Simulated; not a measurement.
# Optical spectrum of GdCu2C2 (model structure), level by level

Aim: to see which settings the spectrum of GdCu2C2 (model structure) depends on, and what each costs. The cell was made here by substitution or stacking, whether or not such a phase is known. It was built so: All Au replaced by Cu and Si replaced by C in the I4/mmm structure of GdSi2Au2.

Program: an electronic-structure code. Level of theory: DFT, PBE, plane-wave PAW, default files, scalar-relativistic, independent-particle optical response without local fields. Results are calculated unless marked as measured.

**1. The starting structure**

It takes space group I4/mmm (No. 139, tetragonal). Conventional cell: a = 3.811 Å, b = 3.811 Å, c = 9.131 Å, α = 90.00°, β = 90.00°, γ = 90.00°. Nearest to Gd lie 8 C at 2.88 Å and 8 Cu at 2.97 Å. Nearest to Cu lie 4 C at 2.29 Å and 4 Cu at 2.70 Å and 4 Gd at 2.97 Å. Nearest to C lie 1 C at 2.01 Å and 4 Cu at 2.29 Å and 4 Gd at 2.88 Å. All Au replaced by Cu and Si replaced by C in the I4/mmm structure of GdSi2Au2. Farther neighbours are not listed.

**2. Relaxation**

Spectra hang on bond lengths, so the cell is first brought to its minimum.

This step: DFT, PBE, plane-wave PAW, default files, scalar-relativistic, relaxation.

Input file input.yaml:

```yaml
crystal:
  lattice:
    - [-1.90566043, 1.90566043, 4.56527613]
    - [1.90566043, -1.90566043, 4.56527613]
    - [1.90566043, 1.90566043, -4.56527613]
  atoms:
    - { symbol: Gd, position: [0.0, 0.0, 0.0], spin: 7.0 }
    - { symbol: Cu, position: [0.25, 0.75, 0.5], spin: 0.6 }
    - { symbol: Cu, position: [0.75, 0.25, 0.5], spin: 0.6 }
    - { symbol: C, position: [0.61, 0.61, 0.0] }
    - { symbol: C, position: [0.39, 0.39, 0.0] }
magnetization:
  spin_polarized: true
kpoints:
  mp_grid: { grid: [8, 8, 8] }
scf:
  occupations: { method: fermi_dirac, width: 0.05 }
hamiltonian:
  xc: pbe
  pseudopotentials: { kind: paw }
output:
  forces: true
  stress: true
relax:
  f_tol: 0.02
  max_steps: 50
  cell: {}
```

Launch:

```bash
> dft run input.yaml --threads 2 --pin off --max-ram 5120MiB --backend cpu --events-out ev --progress --plain --runs-dir out
```

Numbers of over 12 decimals in the logs are rounded to 6 here.

Output:

```text
Engine: dft, aarch64-unknown-linux-gnu
Pseudopotentials: kind: paw
Pseudopotential: Gd, paw, valence charge 18, recommended cutoff 420 eV (normal), Gd.paw
Pseudopotential: Cu, paw, valence charge 19, recommended cutoff 420 eV (normal), Cu.paw
Pseudopotential: C, paw, valence charge 4, recommended cutoff 420 eV (normal), C.paw
Functional definition: PBE
[...]
cell:  # Å, volume = 57.2399 Å³
    - [-1.809659, 1.809659, 4.369639]
    - [1.809659, -1.809659, 4.369639]
    - [1.809659, 1.809659, -4.369639]
  atoms:
    - { symbol: Gd, position: [9.119571793227627e-19, 9.119571793227625e-19, 0] }
    - { symbol: Cu, position: [0.250000, 0.75, 0.5] }
    - { symbol: Cu, position: [0.75, 0.250000, 0.5] }
    - { symbol: C, position: [0.585959, 0.585959, 0] }
    - { symbol: C, position: [0.414041, 0.414041, 0] }
[key lines of the parts left out:]
SCF converged after 8 iterations
Magnetization: 6.8941 μB (35.4470 up, 28.5530 down)
Free energy (F): -23083.168331 eV
Fermi energy:    17.301994 eV
P = ⅓ Tr σ = -0.0060 GPa (-0.060 kbar)
```

Elapsed: 2.1 min, on 2 threads of Arm Neoverse V1, shared host; peak memory 0.57 GiB.

Step by step:

```csv
step,energy less that of the first step (eV),largest force component (eV/Å),pressure (GPa),volume (Å³)
1,0.0000,1.2459,-18.49,66.32
2,-0.8520,1.6666,-4.93,58.23
3,-1.0547,1.2591,14.72,53.33
4,-1.1578,1.2162,-0.68,56.80
5,-1.2375,0.1393,0.28,57.08
6,-1.2383,0.0025,0.05,57.26
7,-1.2382,0.0000,0.00,57.28
8*,-1.2295,0.0024,-0.11,57.28
9,-1.2296,0.0001,-0.01,57.24
10*,-1.2295,0.0001,-0.01,57.24
```

Relaxation steps marked * repeat the geometry before them on a plane-wave basis chosen anew for their cell, so energy and pressure can jump there.

Forces are held to the 16 operations that the run works with; a distortion that breaks them can't arise in this run.

```csv
"conventional cell, symmetrised",before,after,change
a (Å),3.811,3.619,-5.0 %
b (Å),3.811,3.619,-5.0 %
c (Å),9.131,8.739,-4.3 %
volume (Å³/atom),13.26,11.45,-13.7 %
```

The atoms that moved most (Å, as changes of fractional coordinates times the final cell):

```csv
atom,dx,dy,dz,length
C4,0.000,0.000,-0.210,0.210
C5,0.000,0.000,0.210,0.210
```

Final coordinates:

```cif
data_structure
_symmetry_space_group_name_H-M 'P 1'
_symmetry_Int_Tables_number 1
_cell_length_a 5.0639
_cell_length_b 5.0639
_cell_length_c 5.0639
_cell_angle_alpha 138.123
_cell_angle_beta 138.123
_cell_angle_gamma 60.714
_cell_volume 57.24
loop_
_atom_site_label
_atom_site_type_symbol
_atom_site_fract_x
_atom_site_fract_y
_atom_site_fract_z
_atom_site_occupancy
Gd1 Gd 0.00000 0.00000 0.00000 1
Cu2 Cu 0.25000 0.75000 0.50000 1
Cu3 Cu 0.75000 0.25000 0.50000 1
C4 C 0.58596 0.58596 0.00000 1
C5 C 0.41404 0.41404 0.00000 1
```

The relaxation ends with a largest force component of 1.3e-4 eV/Å and a pressure of -0.01 GPa.

**3. Spectrum**

With the density converged, the vertical transitions are summed over the zone.

This step: DFT, PBE, plane-wave PAW, default files, scalar-relativistic, independent-particle optical response without local fields.

Input file input.yaml:

```yaml
crystal:
  lattice:
    - [-1.8096587089, 1.8096587089, 4.3696393236]
    - [1.8096587089, -1.8096587089, 4.3696393236]
    - [1.8096587089, 1.8096587089, -4.3696393236]
  atoms:
    - { symbol: Gd, position: [0.0, 0.0, 0.0], spin: 7.0 }
    - { symbol: Cu, position: [0.25, 0.75, 0.5], spin: 0.6 }
    - { symbol: Cu, position: [0.75, 0.25, 0.5], spin: 0.6 }
    - { symbol: C, position: [0.5859588294, 0.5859588294, 0.0] }
    - { symbol: C, position: [0.4140411706, 0.4140411706, 0.0] }
magnetization:
  spin_polarized: true
kpoints:
  mp_grid: { grid: [11, 11, 11] }
scf:
  occupations: { method: fermi_dirac, width: 0.1 }
hamiltonian:
  xc: pbe
  pseudopotentials: { kind: paw }
output:
  optics:
    e_range: [0, 25]
    de: 0.05
    sigma: 0.15
    drude_damping: 0.1
    nscf_kmesh: { grid: [13, 13, 13] }
    bands: auto
```

Output:

```text
[...]
Crystal: 5 atoms, lattice volume = 57.240 Å³
Basis set: ecut = 420 eV, 1083 PW (Γ)
Bands: 44, of which v1, the nominal top of the filled ones, is band 32 counted from 1 (31 counted from 0)
[...]
k-points: 126 of 1331
[...]
SCF 1 converged in 19 iterations: F = -23083.180115 eV  dr2 = 7.73e-13
[...]
SCF converged after 19 iterations
Magnetization: 6.9069 μB (35.4535 up, 28.5465 down)
[...]
Free energy (F): -23083.180115 eV
[...]
Fermi energy:    17.262644 eV
[...]
(head of the table of spectra)
# intraband_term = drude
# n_periodic_directions = 3
# eps1_interband_at_0(xx yy zz xy xz yz) = 29.252235 29.252235 32.412382 -0.000000 -0.000000 -0.000000
# eps1_interband_at_0_completed(xx yy zz) = 29.286908 29.286908 32.446912
# k_sum = mesh_cells
# eps2_relative_error = 0.0047
# drude_weight_relative_error = 0.0076
# eps1_interband_at_0_relative_error = 0.0084
# f_sum_interband_n_eff(xx yy zz) = 38.280110 38.280110 38.371841
# f_sum_interband_n_eff_momentum_only(xx yy zz) = 30.355826 30.355826 30.700913
# fermi_ev = 17.270482
# fermi_mp_grid = 13 13 13
# fermi_mp_shift = 0 0 0
# occupation_method = fermi_dirac
# smearing_width_ev = 1e-1
# drude_damping_ev = 1e-1
# drude_plasma_energy_squared_ev2(xx yy zz xy xz yz) = 23.528612 23.528612 21.565698 0.000000 0.000000 -0.000000
# drude_plasma_energy_ev(xx yy zz) = 4.850630 4.850630 4.643888
# f_sum_intraband_n_eff(xx yy zz) = 0.976744 0.976744 0.895257
# f_sum_n_eff(xx yy zz) = 39.256854 39.256854 39.267098 of n_electrons = 64.000000
```

Run time: 14 min. Hardware: 2 threads; peak memory 3.2 GiB.

Read-outs, printed or worked out from the files:

```
magnetization                                                : 6.907 μB
absolute magnetization                                       : 7.083 μB
site moments                                                 : 6.841, -8.63e-4, -8.63e-4, -0.02061, -0.02061 μB
main peak of the optical conductivity above 1 eV, first axis : 9.836 eV
centre of weight of the strongest loss peak in the window    : 16.78 eV
Drude plasma energy, first axis                              : 4.851 eV
bands summed                                                 : 135
spectra valid up to                                          : 68.4862 eV
program's estimate of the k-sum error in Im epsilon          : 0.47 %
electrons in the f-sum                                       : 39.26
```

The Im ε has structure finer than the step of the table below, so its rows give means over 1 eV, whole bins alone (the curve runs from 0.3 to 25 eV). Peaks (eV: height): E ∥ x or y 3.8: 11.9; E ∥ z 1.0: 27.6, 6.8: 11.3.

Im ε against photon energy; means over each step:

```csv
photon energy (eV),E ∥ x or y,E ∥ z
1,16.9,22.3
2,8.74,15.4
3,7.79,8.00
4,10.7,6.24
5,7.60,8.08
6,6.23,9.35
7,7.24,9.65
8,5.54,6.60
9,5.84,4.96
10,5.73,3.43
11,3.73,2.79
12,2.16,1.90
13,1.41,1.81
14,1.10,1.57
15,1.10,1.36
16,0.845,1.16
17,0.623,1.23
18,0.627,0.870
19,0.673,0.694
20,0.799,0.706
21,0.831,0.935
22,0.895,1.30
23,1.07,1.14
24,1.28,1.56
```

**4. Functional PBEsol**

The cell stays as it is, so only the potential changes with the functional.

This step: DFT, PBEsol, plane-wave PAW, default files, scalar-relativistic, independent-particle optical response without local fields.

Changes to input.yaml since step 3:

```diff
@@ -18,3 +18,3 @@
 hamiltonian:
-  xc: pbe
+  xc: pbesol
   pseudopotentials: { kind: paw }
```

Output:

```text
[...]
Crystal: 5 atoms, lattice volume = 57.240 Å³
Basis set: ecut = 420 eV, 1083 PW (Γ)
Bands: 44, of which v1, the nominal top of the filled ones, is band 32 counted from 1 (31 counted from 0)
[...]
k-points: 126 of 1331
[...]
SCF 1 converged in 18 iterations: F = -22897.999084 eV  dr2 = 6.47e-12
[...]
SCF converged after 18 iterations
Magnetization: 6.9069 μB (35.4535 up, 28.5465 down)
[...]
Free energy (F): -22897.999084 eV
[...]
Fermi energy:    17.100976 eV
[...]
(head of the table of spectra)
# intraband_term = drude
# n_periodic_directions = 3
[...]
# eps1_interband_at_0_completed(xx yy zz) = 29.404225 29.404225 33.260896
# k_sum = mesh_cells
# eps2_relative_error = 0.0045
# drude_weight_relative_error = 0.0074
# eps1_interband_at_0_relative_error = 0.0089
# f_sum_interband_n_eff(xx yy zz) = 38.294100 38.294100 38.392650
# f_sum_interband_n_eff_momentum_only(xx yy zz) = 30.385749 30.385749 30.732169
# fermi_ev = 17.108547
# fermi_mp_grid = 13 13 13
# fermi_mp_shift = 0 0 0
# occupation_method = fermi_dirac
# smearing_width_ev = 1e-1
# drude_damping_ev = 1e-1
[...]
# drude_plasma_energy_ev(xx yy zz) = 4.877026 4.877026 4.663488
# f_sum_intraband_n_eff(xx yy zz) = 0.987403 0.987403 0.902830
# f_sum_n_eff(xx yy zz) = 39.281503 39.281503 39.295480 of n_electrons = 64.000000
```

Wall time 13 min (2 threads); peak memory 3.2 GiB; 23 min of CPU time.

This step gave:

- absolute magnetization: 7.075 μB
- site moments: 6.838, -9.91e-5, -9.91e-5, -0.02015, -0.02015 μB
- main peak of the optical conductivity above 1 eV, first axis: 9.820 eV
- centre of weight of the strongest loss peak in the window: 16.81 eV
- Drude plasma energy, first axis: 4.877 eV
- spectra valid up to: 68.4152 eV
- program's estimate of the k-sum error in Im epsilon: 0.45 %
- electrons in the f-sum: 39.28

The runs together, line E ∥ x or y. The Im ε, E ∥ x or y by photon energy; read off at these points:

```csv
photon energy (eV),base run,functional PBEsol
1.0,16.8,17.4
2.0,8.36,8.59
3.0,8.27,8.53
3.8,11.9,11.9
4.0,11.0,11.0
5.0,7.53,7.55
6.0,6.37,6.48
7.0,7.83,7.90
8.0,5.49,5.56
9.0,5.85,5.96
10.0,5.86,5.85
11.0,3.60,3.59
12.0,2.09,2.08
13.0,1.42,1.43
14.0,1.08,1.09
15.0,1.12,1.12
16.0,0.829,0.826
17.0,0.622,0.625
18.0,0.632,0.637
19.0,0.678,0.682
20.0,0.807,0.844
21.0,0.804,0.802
22.0,0.893,0.906
23.0,1.10,1.12
24.0,1.30,1.33
25.0,1.43,1.45
```

The conductivity's main peak above 1 eV hardly moves (9.836 to 9.820 eV), the Drude plasma energy along the first axis goes from 4.85 to 4.88 eV and the centre of weight of the strongest loss peak stays at 16.8 eV, at about the same cost.

**5. Cutoff, 250 eV**

The geometry of step 3 again, with the cutoff changed.

A check of the basis size.

This step: DFT, PBE, plane-wave PAW, default files, scalar-relativistic, independent-particle optical response without local fields.

Changes to input.yaml since step 4:

```diff
@@ -18,4 +18,6 @@
 hamiltonian:
-  xc: pbesol
+  xc: pbe
   pseudopotentials: { kind: paw }
+basis:
+  ecutwfc: 250
 output:
```

A lower cutoff is cheaper; the question is how far the property drifts.

Output:

```text
Warning: basis.ecutwfc = 250 eV is below the records' recommended 420 eV, and the density's cutoff is lower with it unless basis.ecutrho_ratio is high enough to keep the records' density cutoff: compare with a run at a higher cutoff
[...]
Crystal: 5 atoms, lattice volume = 57.240 Å³
Basis set: ecut = 250 eV, 543 PW (Γ)
Bands: 44, of which v1, the nominal top of the filled ones, is band 32 counted from 1 (31 counted from 0)
[...]
k-points: 126 of 1331
[...]
SCF 1 converged in 18 iterations: F = -23075.144113 eV  dr2 = 3.37e-13
[...]
SCF converged after 18 iterations
Magnetization: 6.7765 μB (35.3883 up, 28.6117 down)
[...]
Free energy (F): -23075.144113 eV
[...]
Fermi energy:    17.005786 eV
[...]
(head of the table of spectra)
# intraband_term = drude
# n_periodic_directions = 3
[...]
# eps1_interband_at_0_completed(xx yy zz) = 31.553942 31.553942 30.894026
# k_sum = mesh_cells
# eps2_relative_error = 0.0044
# drude_weight_relative_error = 0.0057
# eps1_interband_at_0_relative_error = 0.0151
# f_sum_interband_n_eff(xx yy zz) = 38.132900 38.132900 38.225697
# f_sum_interband_n_eff_momentum_only(xx yy zz) = 29.828403 29.828403 30.126710
# fermi_ev = 17.005261
# fermi_mp_grid = 13 13 13
# fermi_mp_shift = 0 0 0
# occupation_method = fermi_dirac
# smearing_width_ev = 1e-1
# drude_damping_ev = 1e-1
[...]
# drude_plasma_energy_ev(xx yy zz) = 4.483693 4.483693 4.272695
# f_sum_intraband_n_eff(xx yy zz) = 0.834557 0.834557 0.757859
# f_sum_n_eff(xx yy zz) = 38.967457 38.967457 38.983555 of n_electrons = 64.000000
```

The job ended after 9.4 min (2 threads; peak memory 3.3 GiB; 15 min of CPU time).

This step gave:

| Quantity | Value |
| --- | --- |
| magnetization | 6.777 μB |
| absolute magnetization | 6.941 μB |
| site moments | 6.724, 0.002694, 0.002694, -0.02010, -0.02010 μB |
| main peak of the optical conductivity above 1 eV, first axis | 10.14 eV |
| centre of weight of the strongest loss peak in the window | 16.63 eV |
| Drude plasma energy, first axis | 4.484 eV |
| spectra valid up to | 69.5344 eV |
| program's estimate of the k-sum error in Im epsilon | 0.44 % |
| electrons in the f-sum | 38.97 |

The Im ε, E ∥ x or y has structure finer than the step of the table below, so its rows give means over 1 eV, whole bins alone (the curve runs from 0.3 to 25 eV). Peaks (eV: height): base run 3.8: 11.9; cutoff, 250 eV 1.4: 23.3, 4.0: 11.4.

The runs together, line E ∥ x or y. Table of Im ε, E ∥ x or y by photon energy; means over each step:

```csv
photon energy (eV),base run,"cutoff, 250 eV"
1,16.9,20.4
2,8.74,9.44
3,7.79,6.20
4,10.7,9.91
5,7.60,7.60
6,6.23,5.67
7,7.24,6.64
8,5.54,5.62
9,5.84,5.30
10,5.73,5.65
11,3.73,4.00
12,2.16,2.30
13,1.41,1.47
14,1.10,1.06
15,1.10,0.979
16,0.845,0.935
17,0.623,0.650
18,0.627,0.589
19,0.673,0.636
20,0.799,0.826
21,0.831,0.814
22,0.895,0.894
23,1.07,1.07
24,1.28,1.28
```

The conductivity's main peak above 1 eV goes from 9.84 to 10.1 eV, the Drude plasma energy along the first axis goes from 4.85 to 4.48 eV and the centre of weight of the strongest loss peak goes from 16.8 to 16.6 eV, in 69 % of the base run's time.

**6. Functional LDA**

Another local or semilocal functional on the same cell shows how much of the result is the choice of functional.

This step: DFT, LDA, plane-wave PAW, default files, scalar-relativistic, independent-particle optical response without local fields.

Changes to input.yaml since step 5:

```diff
@@ -18,6 +18,4 @@
 hamiltonian:
-  xc: pbe
+  xc: lda
   pseudopotentials: { kind: paw }
-basis:
-  ecutwfc: 250
 output:
```

Output:

```text
[...]
Crystal: 5 atoms, lattice volume = 57.240 Å³
Basis set: ecut = 420 eV, 1083 PW (Γ)
Bands: 44, of which v1, the nominal top of the filled ones, is band 32 counted from 1 (31 counted from 0)
[...]
k-points: 126 of 1331
[...]
SCF 1 converged in 19 iterations: F = -22723.356117 eV  dr2 = 5.43e-13
[...]
SCF converged after 19 iterations
Magnetization: 6.8928 μB (35.4464 up, 28.5536 down)
[...]
Free energy (F): -22723.356117 eV
[...]
Fermi energy:    16.881372 eV
[...]
(head of the table of spectra)
# intraband_term = drude
# n_periodic_directions = 3
[...]
# eps1_interband_at_0_completed(xx yy zz) = 29.888551 29.888551 33.146864
# k_sum = mesh_cells
# eps2_relative_error = 0.0048
# drude_weight_relative_error = 0.0063
# eps1_interband_at_0_relative_error = 0.0087
# f_sum_interband_n_eff(xx yy zz) = 38.370020 38.370020 38.464457
# f_sum_interband_n_eff_momentum_only(xx yy zz) = 30.460307 30.460307 30.803007
# fermi_ev = 16.887802
# fermi_mp_grid = 13 13 13
# fermi_mp_shift = 0 0 0
# occupation_method = fermi_dirac
# smearing_width_ev = 1e-1
# drude_damping_ev = 1e-1
[...]
# drude_plasma_energy_ev(xx yy zz) = 4.824400 4.824400 4.613559
# f_sum_intraband_n_eff(xx yy zz) = 0.966209 0.966209 0.883602
# f_sum_n_eff(xx yy zz) = 39.336229 39.336229 39.348058 of n_electrons = 64.000000
```

Elapsed: 13 min, on 2 threads; peak memory 3.2 GiB.

This step gave:

| Property | Result |
| --- | --- |
| magnetization | 6.893 μB |
| absolute magnetization | 7.044 μB |
| site moments | 6.819, 0.001158, 0.001158, -0.01879, -0.01879 μB |
| main peak of the optical conductivity above 1 eV, first axis | 9.805 eV |
| centre of weight of the strongest loss peak in the window | 16.79 eV |
| Drude plasma energy, first axis | 4.824 eV |
| spectra valid up to | 68.3625 eV |
| program's estimate of the k-sum error in Im epsilon | 0.48 % |
| electrons in the f-sum | 39.34 |

(Continued in part 2 of 2.)

[Logs are printed without paths, hosts, clocks, repeated set-up lines and the standing remarks that a program may print on its own settings, such as how far it seeks lower states.]

[Hosts, paths, dates, database ids (printed as entryN), source tags and the programs' standing remarks are cut or masked in the printed files.]
